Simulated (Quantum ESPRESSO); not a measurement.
## C (Diamond): converging a phonon run

Which settings are enough for the phonons of C (Diamond)?

Program: Quantum ESPRESSO 7.5. Level of theory: DFT LDA, scalar-relativistic, plane waves, PseudoDojo norm-conserving pseudopotentials. Results are calculated unless marked as measured.

The experiments to compare with:

“Creating two-dimensional solid helium via diamond lattice confinement” (2022, pmc:9553866) quotes from earlier work for C, diamond cubic (pristine diamond, quoted literature value): lattice constant a (cubic lattice constant a) 3.567 Å [literature experimental value quoted in the paper's theory part for comparison …].

“Surface Morphology and Microstructure Evolution of Single Crystal Diamond during Different Homoepitaxial Growth Stages” (2021, pmc:8537231) reports for C, diamond cubic, by confocal Raman, 532 nm excitation (HPHT type Ib (001) substrate, 300 K): Raman mode (first-order diamond Raman peak, HPHT substrate (point V)) 1331.19 cm⁻¹ [nitrogen-containing type Ib HPHT substrate, measured on the cross-section; broader line …].

**1. The starting structure**

It takes space group Fd-3m (No. 227, cubic). The conventional cell has a = 3.567 Å, b = 3.567 Å, c = 3.567 Å, α = 90.00°, β = 90.00°, γ = 90.00°. Nearest to C lie 4 C at 1.54 Å.

**2. A first look**

Before anything dear is run, a loose run with smearing shows whether this is a metal and how far the cell is from rest.

probe.in reads:

```
 &control
    calculation='scf',
    prefix='x',
    outdir='./tmp',
    pseudo_dir='./pseudo',
    tprnfor=.true.,
    tstress=.true.,
    verbosity='high',
 /
 &system
    ibrav=2,
    celldm(1)=6.74016176,
    nat=2,
    ntyp=1,
    ecutwfc=90.0,
    occupations='smearing',
    smearing='gaussian',
    degauss=0.01,
 /
 &electrons
    conv_thr=1.0d-07,
    mixing_beta=0.7,
    electron_maxstep=100,
 /
ATOMIC_SPECIES
 C      12.0110  C.upf
ATOMIC_POSITIONS crystal
 C      0.500000000   0.500000000   0.500000000
 C      0.250000000   0.250000000   0.250000000
K_POINTS automatic
 8 8 8 0 0 0
```

Command:

```sh
$ OMP_NUM_THREADS=1 mpirun -n 4 pw.x -nk 4 -in probe.in > probe.out
```

The log of the run:

```text
[banners, grids, parts of the stress and lines that vanish by symmetry left out]
Program PWSCF v.7.5
     bravais-lattice index     =            2
     lattice parameter (alat)  =       6.7402  a.u.
[...]
kinetic-energy cutoff     =      90.0000  Ry
     charge density cutoff     =     360.0000  Ry
     scf convergence threshold =      1.0E-07
[...]
Exchange-correlation= SLA  PW   NOGX NOGC
                           (   1   4   0   0   0   0   0)
[...]
48 Sym. Ops., with inversion, found (24 have fractional translation)
[...]
(     0          1          0      )
                  (     0          0          1      )
[...]
(  0.0000000  1.0000000  0.0000000 )
                  (  0.0000000  0.0000000  1.0000000 )
[...]
(     1          0         -1      )
[...]
(     0          1         -1      )       (  0.2500000 )
                  (     0          1          0      )       (  0.2500000 )
[...]
( -1.0000000  0.0000000  0.0000000 )       (  0.2500000 )
                  (  0.0000000  1.0000000  0.0000000 )       (  0.2500000 )
[...]
number of k points=    29  Gaussian smearing, width (Ry)=  0.0100
[...]
End of self-consistent calculation
[...]
the Fermi energy is    15.8429 ev
!    total energy              =     -24.12855812 Ry
[...]
convergence has been achieved in   5 iterations
[...]
atom    1 type  1   force =     0.00000000   -0.00000000   -0.00000000
     atom    2 type  1   force =     0.00000000    0.00000000    0.00000000
[...]
Total force =     0.000000     Total SCF correction =     0.000000
[...]
total   stress  (Ry/bohr**3)                   (kbar)     P=     -109.68
[...]
XML data file, charge density, pseudopotentials, collected wavefunctions

   JOB DONE.
```

It took 1.2 s on 4 MPI ranks of Arm Neoverse V1, shared host; 4.7 s of CPU time.

This step gave:

| Property | Result |
| --- | --- |
| volume per atom | 5.672 Å³ |
| pressure | -10.97 GPa |
| gap on the k-mesh | 4.141 eV |

A gap of 4.1 eV opens on this mesh, so the crystal is taken as an insulator; the start stands at -11 GPa.

**3. Relaxing the cell and atoms**

The relaxation runs at a cutoff a fifth above that of the response, since stress converges more slowly with the basis than frequencies do. Forces and stress are brought to rest with tight thresholds.

relax.in reads:

```
 &control
    calculation='vc-relax',
    prefix='x',
    outdir='./tmp',
    pseudo_dir='./pseudo',
    tprnfor=.true.,
    tstress=.true.,
    forc_conv_thr=2.0d-05,
    etot_conv_thr=1.0d-07,
    nstep=40,
 /
 &system
    ibrav=2,
    celldm(1)=6.74016176,
    nat=2,
    ntyp=1,
    ecutwfc=108,
    occupations='fixed',
    nbnd=6,
 /
 &electrons
    conv_thr=1.0d-11,
    mixing_beta=0.7,
    electron_maxstep=100,
 /
 &ions
 /
 &cell
    press_conv_thr=0.2,
 /
ATOMIC_SPECIES
 C      12.0110  C.upf
ATOMIC_POSITIONS crystal
 C      0.500000000   0.500000000   0.500000000
 C      0.250000000   0.250000000   0.250000000
K_POINTS automatic
 10 10 10 0 0 0
```

Command:

```sh
$ OMP_NUM_THREADS=1 mpirun -n 4 pw.x -nk 4 -in relax.in > relax.out
```

The log of the run:

```text
[banners, grids, parts of the stress and lines that vanish by symmetry left out]
[banner, memory and clock lines left out]
Program PWSCF v.7.5

[...]
kinetic-energy cutoff     =     108.0000  Ry
     charge density cutoff     =     432.0000  Ry
     scf convergence threshold =      1.0E-11
[...]
energy convergence thresh.=      1.0E-07
     force convergence thresh. =      2.0E-05
     press convergence thresh. =      2.0E-01
     Exchange-correlation= SLA  PW   NOGX NOGC
                           (   1   4   0   0   0   0   0)
[...]
48 Sym. Ops., with inversion, found (24 have fractional translation)
[...]
number of k points=    47
[...]
End of self-consistent calculation
[...]
highest occupied, lowest unoccupied level (ev):    13.1280   17.3062
!    total energy              =     -24.12862035 Ry
[...]
convergence has been achieved in   9 iterations
[...]
atom    1 type  1   force =    -0.00000000    0.00000000   -0.00000000
     atom    2 type  1   force =    -0.00000000   -0.00000000    0.00000000
     Total force =     0.000000     Total SCF correction =     0.000000
[...]
total   stress  (Ry/bohr**3)                   (kbar)     P=     -109.94
[...]
number of bfgs steps    =   0
[...]
CELL_PARAMETERS (alat=  6.74016176)
[...]
ATOMIC_POSITIONS (crystal)
C                0.5000000000        0.5000000000        0.5000000000
C                0.2500000000        0.2500000000        0.2500000000
[...]
New effective cutoffs (rho, wfc):  443.98  112.15
[...]
End of self-consistent calculation
[...]
highest occupied, lowest unoccupied level (ev):    14.1725   18.4906
!    total energy              =     -24.12811345 Ry
[...]
convergence has been achieved in   5 iterations
[...]
atom    1 type  1   force =     0.00000000    0.00000000   -0.00000000
     atom    2 type  1   force =    -0.00000000   -0.00000000    0.00000000
     Total force =     0.000000     Total SCF correction =     0.000000
[...]
total   stress  (Ry/bohr**3)                   (kbar)     P=      157.01
[...]
number of bfgs steps    =   1
[...]
CELL_PARAMETERS (alat=  6.74016176)
[...]
ATOMIC_POSITIONS (crystal)
C                0.5000000000        0.5000000000        0.5000000000
C                0.2500000000        0.2500000000        0.2500000000
[...]
New effective cutoffs (rho, wfc):  434.53  109.76
[...]
End of self-consistent calculation
[...]
highest occupied, lowest unoccupied level (ev):    13.5708   17.8086
!    total energy              =     -24.12933236 Ry
[...]
convergence has been achieved in   5 iterations
[...]
atom    1 type  1   force =    -0.00000000    0.00000000   -0.00000000
     atom    2 type  1   force =     0.00000000   -0.00000000    0.00000000
     Total force =     0.000000     Total SCF correction =     0.000000
[...]
total   stress  (Ry/bohr**3)                   (kbar)     P=       -2.00
[...]
number of bfgs steps    =   1
[...]
CELL_PARAMETERS (alat=  6.74016176)
[...]
ATOMIC_POSITIONS (crystal)
[...]
New effective cutoffs (rho, wfc):  434.66  109.80
[...]
End of self-consistent calculation
[...]
highest occupied, lowest unoccupied level (ev):    13.5790   17.8179
!    total energy              =     -24.12933258 Ry
[...]
convergence has been achieved in   5 iterations
[...]
atom    1 type  1   force =    -0.00000000    0.00000000   -0.00000000
     atom    2 type  1   force =     0.00000000   -0.00000000    0.00000000
     Total force =     0.000000     Total SCF correction =     0.000000
[...]
total   stress  (Ry/bohr**3)                   (kbar)     P=        0.07
[...]
number of bfgs steps    =   2
[...]
small trust_radius: resetting bfgs history
[...]
CELL_PARAMETERS (alat=  6.74016176)
[...]
ATOMIC_POSITIONS (crystal)
[...]
New effective cutoffs (rho, wfc):  434.65  109.79
[...]
End of self-consistent calculation
[...]
highest occupied, lowest unoccupied level (ev):    13.5784   17.8172
!    total energy              =     -24.12933258 Ry
[...]
convergence has been achieved in   3 iterations
[...]
atom    1 type  1   force =    -0.00000000   -0.00000000   -0.00000000
     atom    2 type  1   force =     0.00000000    0.00000000    0.00000000
     Total force =     0.000000     Total SCF correction =     0.000000
[...]
total   stress  (Ry/bohr**3)                   (kbar)     P=       -0.10
[...]
bfgs converged in   5 scf cycles and   3 bfgs steps
[...]
End of BFGS Geometry Optimization
     Final enthalpy           =     -24.1293325767 Ry
     File ./tmp/x.bfgs deleted, as requested
[...]
CELL_PARAMETERS (alat=  6.74016176)
[...]
ATOMIC_POSITIONS (crystal)
C                0.5000000000        0.5000000000        0.5000000000
C                0.2500000000        0.2500000000        0.2500000000
[...]
Final scf calculation at the relaxed structure.
[...]
kinetic-energy cutoff     =     108.0000  Ry
     charge density cutoff     =     432.0000  Ry
     scf convergence threshold =      1.0E-13
[...]
press convergence thresh. =      2.0E-01
     Exchange-correlation= SLA  PW   NOGX NOGC
                           (   1   4   0   0   0   0   0)
[...]
48 Sym. Ops., with inversion, found (24 have fractional translation)
[...]
number of k points=    47
[...]
c_bands:  1 eigenvalues not converged
[...]
End of self-consistent calculation
[...]
highest occupied, lowest unoccupied level (ev):    13.5784   17.8172
!    total energy              =     -24.12933082 Ry
[...]
convergence has been achieved in   9 iterations
[...]
atom    1 type  1   force =     0.00000000    0.00000000   -0.00000000
     atom    2 type  1   force =     0.00000000    0.00000000    0.00000000
     Total force =     0.000000     Total SCF correction =     0.000000
[...]
total   stress  (Ry/bohr**3)                   (kbar)     P=       -0.10
[...]
XML data file, charge density, pseudopotentials, collected wavefunctions
```

Elapsed: 6.2 s, on 4 MPI ranks.

Step by step:

```
step  energy less that of the first step (eV)  largest force (eV/Å)  pressure (GPa)  volume (Å³)
   1                                   0.0000                0.0000          -10.99        11.34
   2                                   0.0069                0.0000           15.70        10.72
   3                                  -0.0097                0.0000           -0.20        11.07
   4                                  -0.0097                0.0000            0.01        11.07
   5                                  -0.0097                0.0000           -0.01        11.07
   6                                  -0.0097                0.0000           -0.01        11.07
```

```
conventional cell, symmetrised  before  after  change
                         a (Å)   3.567  3.537  -0.8 %
                         b (Å)   3.567  3.537  -0.8 %
                         c (Å)   3.567  3.537  -0.8 %
              volume (Å³/atom)    5.67   5.53  -2.4 %
```

The relaxed structure:

```xyz
2
Lattice="-1.7687 0.0000 1.7687 0.0000 1.7687 1.7687 -1.7687 1.7687 0.0000" Properties=species:S:1:pos:R:3 pbc="T T T"
C    -1.7687    1.7687    1.7687
C    -0.8844    0.8844    0.8844
```

The last row of the table of steps is pw.x's closing run on a basis chosen anew for the final cell, so its energy can jump.

Read from the output:

```yaml
volume_per_atom: 5.533 Å³
pressure: -0.01 GPa
gap_on_the_k_mesh: 4.239 eV
```

The volume changes by -2.4 % from the cell with which this run began.

**4. Ground state**

The response is built on this ground state, so it is converged far tighter than an energy would need. With a gap, occupations are fixed, which also allows the response to an electric field.

scf.in reads:

```
 &control
    calculation='scf',
    prefix='x',
    outdir='./tmp',
    pseudo_dir='./pseudo',
    tprnfor=.true.,
    tstress=.true.,
 /
 &system
    ibrav=2,
    celldm(1)=6.68488073,
    nat=2,
    ntyp=1,
    ecutwfc=90.0,
    occupations='fixed',
    nbnd=6,
 /
 &electrons
    conv_thr=1.0d-12,
    mixing_beta=0.7,
    electron_maxstep=100,
 /
ATOMIC_SPECIES
 C      12.0110  C.upf
ATOMIC_POSITIONS crystal
 C      0.500000000   0.500000000   0.500000000
 C      0.250000000   0.250000000   0.250000000
K_POINTS automatic
 12 12 12 0 0 0
```

Command:

```sh
$ OMP_NUM_THREADS=1 mpirun -n 4 pw.x -nk 4 -in scf.in > scf.out
```

The log of the run:

```text
[banners, grids, parts of the stress and lines that vanish by symmetry left out]
[banner, memory and clock lines left out]
Program PWSCF v.7.5

[...]
kinetic-energy cutoff     =      90.0000  Ry
     charge density cutoff     =     360.0000  Ry
     scf convergence threshold =      1.0E-12
[...]
Exchange-correlation= SLA  PW   NOGX NOGC
                           (   1   4   0   0   0   0   0)
[...]
48 Sym. Ops., with inversion, found (24 have fractional translation)
[...]
number of k points=    72
[...]
End of self-consistent calculation
[...]
highest occupied, lowest unoccupied level (ev):    13.5783   17.8033
!    total energy              =     -24.12932605 Ry
[...]
convergence has been achieved in  11 iterations
[...]
atom    1 type  1   force =     0.00000000    0.00000000    0.00000000
     atom    2 type  1   force =    -0.00000000   -0.00000000   -0.00000000
     Total force =     0.000000     Total SCF correction =     0.000000
[...]
total   stress  (Ry/bohr**3)                   (kbar)     P=       -0.19
[...]
XML data file, charge density, pseudopotentials, collected wavefunctions
```

It took 2.5 s on 4 MPI ranks; 9.9 s of CPU time.

This step gave:

```
pressure          : -0.019 GPa
gap on the k-mesh : 4.225 eV
```

The cell stands at -0.019 GPa, close enough for phonons.

(Part 1 of 4 ends here.)

[Host names and launcher messages were left out of these logs when they were recorded.]

[Logs are printed without paths, hosts, clocks, repeated set-up lines and the standing remarks that a program may print on its own settings, such as how far it seeks lower states.]

[Hosts, paths, dates, database ids (printed as entryN), source tags and the programs' standing remarks are cut or masked in the printed files.]
